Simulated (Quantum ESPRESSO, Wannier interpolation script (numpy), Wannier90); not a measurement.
# Turning the moments of Fe, part 2 of 2

Aim: see how the Hall vector of Fe follows the direction of the moments.

Quantum ESPRESSO and Wannier90; PBE, plane waves, spinors with spin–orbit coupling; Wannier interpolation.

So far. Step 6 (Sums over the zone): On the meshes from coarse to fine the spin Hall component z:xy at 300 K reads 37, 23 and 24 (hbar/e) S/cm. The value is small, and the last step changes it by about 1. Step 7 (The state with spin–orbit coupling, Quantum ESPRESSO): The run ends ferromagnetic, in the typed pattern.

The database entry behind the starting cell differs from later determinations by our own check (an axis about 0.7 % long against later determinations), so it need not match the best structure at ambient conditions.

## (8) Wannier90

Level of this step: PBE plane-wave DFT on spinors with spin-orbit coupling, PseudoDojo norm-conserving fully relativistic potentials; Wannier functions (Wannier90).

Wannier90 is run for this member, with no localisation steps.

File w.win:

```
num_wann = 18
num_bands = 38
exclude_bands = 1-8
dis_win_max = 67.33
dis_froz_max = 20.27
dis_num_iter = 100
dis_conv_tol = 1e-7
dis_mix_ratio = 0.8
num_iter = 0
conv_tol = 1e-6
conv_window = 4
num_print_cycles = 50
guiding_centres = true
spinors = true
spn_formatted = true
write_u_matrices = true
begin projections
f=0.000000,0.000000,0.000000:s;p;d
end projections
begin unit_cell_cart
ang
 -1.44300000 1.44300000 1.44300000
 1.44300000 -1.44300000 1.44300000
 1.44300000 1.44300000 -1.44300000
end unit_cell_cart
begin atoms_frac
Fe 0.00000000 0.00000000 0.00000000
end atoms_frac
mp_grid = 7 7 7
begin kpoints
 0.0000000000 0.0000000000 0.0000000000
 0.0000000000 0.0000000000 0.1428571429
 0.0000000000 0.0000000000 0.2857142857
 ... (the rest of the uniform mesh)
end kpoints
```

Command:

```bash
OMP_NUM_THREADS=1 mpirun -n 4 wannier90.x w > wannier90.out
```

What it wrote:

```text
[excerpt: banners, tables of k-points and intermediate centres left out]
                                    SYSTEM
                                    ------
                              Lattice Vectors (Ang)
                    a_1    -1.443000   1.443000   1.443000
                    a_2     1.443000  -1.443000   1.443000
                    a_3     1.443000   1.443000  -1.443000
                   Unit Cell Volume:      12.01874  (Ang^3)
                        Reciprocal-Space Vectors (Ang^-1)
                    b_1    -0.000000   2.177126   2.177126
[...]
 All done: wannier90 exiting
```

Read from the output:

```yaml
gauge_invariant_spread: 10.09 Å²
diagonal_spread: 4.00e-5 Å²
off_diagonal_spread: 8.292 Å²
total_spread: 18.38 Å²
```

Interpolated by postw90 (geninterp) along a path through the zone, the model misses the run's bands near the Fermi energy by 6.8 meV r.m.s. (53 meV at most).

## (9) Interpolation on dense meshes

The same sums are made on Wannier90's model.

File berry.in:

```
seed = w
model = wannier90
reduce_mesh = true
fermi_energy = 17.27065
temperature = 300
threads = 4
electrons = 8
moments = 1.387 1.387 1.387
meshes = 49 49 49  105 105 105  154 154 154
outer_window = 8.99 67.33
frozen_window = 8.99 20.27
broadening = 0.1
plane = -0.5 -0.5 -0.0  1 0 0  0 1 0
plane_points = 61
node_window = 0.2
node_mesh = 14
```

Command:

```bash
python berry.py berry.in
```

What it wrote:

```text
Wannier interpolation of Berry-phase quantities

 bands 38, functions 18, k-points 343 (7 7 7), neighbours 12
 states in the outer window: 30 to 37; frozen: 10 to 12
 subspace: Omega_I = 10.0855 A^2 [...]; least singular value of the projections 2.43e-01; [...]; share on the trial orbitals 0.9844
 total spread 18.3778 A^2
   n      centre (A)                     spread (A^2)
   1    0.0000    0.0000    0.0000     1.6306
   2    0.0000    0.0000    0.0000     1.6600
   3    0.0000    0.0000    0.0000     1.5953
   4    0.0000    0.0000    0.0000     1.6205
   5    0.0000    0.0000    0.0000     1.5953
   6    0.0000    0.0000    0.0000     1.6205
[...]
sums are averaged over 12 operations of the point group (6 with time reversal)
 Fermi level of the model for 8 electrons at 300 K: 17.2498 eV (-21 meV from the typed one)
 model ready after 16 s

 anomalous Hall conductivity at the Fermi level (S/cm)
   mesh            T = 0: yz          zx          xy    |  T: yz          zx          xy       seconds   points summed
   49   49   49       -558.4      -558.4      -558.4  |      -539.0      -539.0      -539.0      22.0    117649
  105  105  105       -537.4      -537.4      -537.4  |      -535.3      -535.3      -535.3      19.3    117992
  154  154  154       -611.7      -611.7      -611.7  |      -556.6      -556.6      -556.6      67.7    351232
 mesh 49 49 49: spin Hall z:xy x:yz y:zx     497.5     497.5     497.5; orbital    1767.8    1767.8    1767.8; Nernst  -1.219  -1.219  -1.219
 mesh 105 105 105: spin Hall z:xy x:yz y:zx     477.5     477.5     477.5; orbital    1761.8    1761.8    1761.8; Nernst  -1.092  -1.092  -1.092
 mesh 154 154 154: spin Hall z:xy x:yz y:zx     490.7     490.7     490.7; orbital    1755.0    1755.0    1755.0; Nernst  -0.878  -0.878  -0.878
 largest part removed by the averaging on the shifted mesh 49 49 49 (noise of model and mesh): ahc 84, shc 97, ohc 103

 at the Fermi level, T = 300 K: states below 8.000, density of states 1.309 /eV a cell
 anomalous Nernst conductivity yz zx xy (A/(m K)):    -0.878    -0.878    -0.878
 plasma energies xx yy zz (eV):    6.207    6.207    6.207
 spin moment of the model (muB):    1.365    1.365    1.365
 orbital moment about the atoms (muB):   0.0354   0.0354   0.0354
 spin Hall conductivity ((hbar/e) S/cm); rows current, columns field
   x         0.0     -202.7      202.7
           231.2        5.7      490.7
          -231.2     -490.7       -5.7
   y        -5.7     -231.2     -490.7
           202.7        0.0     -202.7
           490.7      231.2        5.7
   z         5.7      490.7      231.2
          -490.7       -5.7     -231.2
          -202.7      202.7        0.0
 orbital (atom-centred) Hall conductivity ((hbar/e) S/cm); rows current, columns field
   x         0.0      -18.2       18.2
           -21.0        5.1     1755.0
            21.0    -1755.0       -5.1
   y        -5.1       21.0    -1755.0
            18.2        0.0      -18.2
          1755.0      -21.0        5.1
   z         5.1     1755.0      -21.0
         -1755.0       -5.1       21.0
           -18.2       18.2        0.0
[...]
curvature map on 61 x 61 points: largest |Omega| x y z (A^2)       59.9       59.9       79.7

 touching points of neighbouring bands within 0.2 eV: 9 found (3 s; the search isn't exhaustive)
    k (fractional)              lower band  E-EF (eV)  Chern number
  -0.4899  -0.4899  -0.4899        5      -0.037 line or unresolved
   0.0106   0.0106   0.0106        9       0.031 line or unresolved
   0.0573  -0.0371  -0.0371        8      -0.010 line or unresolved
  -0.0371   0.0573  -0.0371        8      -0.010 line or unresolved
  -0.0371  -0.0371   0.0573        8      -0.010 line or unresolved
   0.0371   0.0371  -0.0573        8      -0.010 line or unresolved
  -0.0573   0.0371   0.0371        8      -0.010 line or unresolved
   0.0371  -0.0573   0.0371        8      -0.010 line or unresolved
  -0.0106  -0.0106  -0.0106        9       0.031 line or unresolved

 done after 130 s
```

Elapsed: 2.2 min, on 4 threads; peak memory 0.5 GiB; 8 min of CPU time.

Counting electrons on the dense mesh moves the Fermi energy by -21 meV from the typed one; the mesh and smearing of the self-consistent run and the miss of the model all enter. All sums of the script use the moved value.

The model follows the run's bands within 1.5 eV of the Fermi energy to 6.8 meV r.m.s. and 53 meV at worst, inside the 50 and 400 meV that were set as limits.

On the meshes from coarse to fine the Hall conductivity along the spin axis at 300 K reads -934, -927 and -964 S/cm. The last step changes it by about 4 %.

T = 300 K, mesh [154, 154, 154]. The anomalous Hall conductivity, yz = zx = xy by shift of the Fermi energy, zero at the neutral filling:

| shift of the Fermi energy (eV) | anomalous Hall conductivity, yz = zx = xy (S/cm) |
| --- | --- |
| -1.50 | 100 |
| -1.40 | 212 |
| -1.35 | 278 |
| -1.25 | 150 |
| -1.20 | -146 |
| -1.10 | -140 |
| -1.00 | -357 |
| -0.95 | -350 |
| -0.85 | 125 |
| -0.75 | 179 |
| -0.70 | 38.2 |
| -0.60 | 56.9 |
| -0.55 | 112 |
| -0.45 | 8.6 |
| -0.35 | -174 |
| -0.30 | -199 |
| -0.20 | -283 |
| -0.10 | -439 |
| -0.05 | -552 |
| 0.00 | -557 |
| 0.05 | -464 |
| 0.10 | -438 |
| 0.20 | -350 |
| 0.30 | -313 |
| 0.35 | -298 |
| 0.45 | -269 |
| 0.55 | -241 |
| 0.60 | -235 |
| 0.70 | -228 |
| 0.75 | -225 |
| 0.85 | -217 |
| 0.95 | -208 |
| 1.00 | -204 |
| 1.10 | -196 |
| 1.20 | -193 |
| 1.25 | -194 |
| 1.35 | -204 |
| 1.40 | -214 |
| 1.50 | -236 |

## (10) Side by side

| run | Hall conductivity along the spin axis (S/cm) | miss along the path near the Fermi energy, r.m.s. (eV) | Hall vector (S/cm) |
| --- | --- | --- | --- |
| spin along (0.00, 0.00, 1.00) | -795 | 0.0067 | (0, 0, -795) |
| spin along (0.58, 0.58, 0.58) | -964 | 0.0068 | (-557, -557, -557) |

## (11) Results

```
Hall conductivity along the spin axis, spin along (0.00, 0.00, 1.00) : -795 S/cm
Hall conductivity along the spin axis, spin along (0.58, 0.58, 0.58) : -964 S/cm
```

What this shows: The part along the spin axis is -795 and -964 S/cm for the axes in turn, a spread of 18 % of the largest, against a last mesh step of up to 37 S/cm. In doubt for spin along (0.00, 0.00, 1.00): the spin Hall value (on the coarsest mesh the averaging over the point group removed a part that isn't small against it). The free energies of the axes agree within 0.05 meV a cell, too close to name an easy axis. Only the intrinsic part is computed; wherever there are carriers, scattering adds side-jump and skew parts of either sign. The typed magnetic state was kept.

Computed beside measured (counted along the magnetisation):

| run | computed (S/cm) | measured | ratio |
| --- | --- | --- | --- |
| spin along (0.00, 0.00, 1.00) | 795 | 1032 | 0.77 |
| spin along (0.58, 0.58, 0.58) | 964 | 1032 | 0.93 |

Verdict: The last run gives 0.93 of the measured value, fair agreement. The cited paper computes 753 S/cm itself. The direction of the moments in the measurement isn't matched here. Measured values hold side-jump and skew-scattering parts, disorder and temperature, and differ between samples; the intrinsic part is sensitive to where the functional puts states near the Fermi energy.

[Logs and program files are shortened in this print: banners, set-up blocks, solver, clock and traceback lines can be left out without a mark of their own.]

[Logs are printed without paths, hosts, clocks, repeated set-up lines and the standing remarks that a program may print on its own settings, such as how far it seeks lower states.]

[Hosts, paths, dates, database ids (printed as entryN), source tags and the programs' standing remarks are cut or masked in the printed files.]

[Where a cell is said to come from a database of computed structures, the database is the Materials Project.]

[Lattice constants of own cells that a recipe calls measured were typed without a cited source.]

[This study's Quantum ESPRESSO runs used version 7.5.]
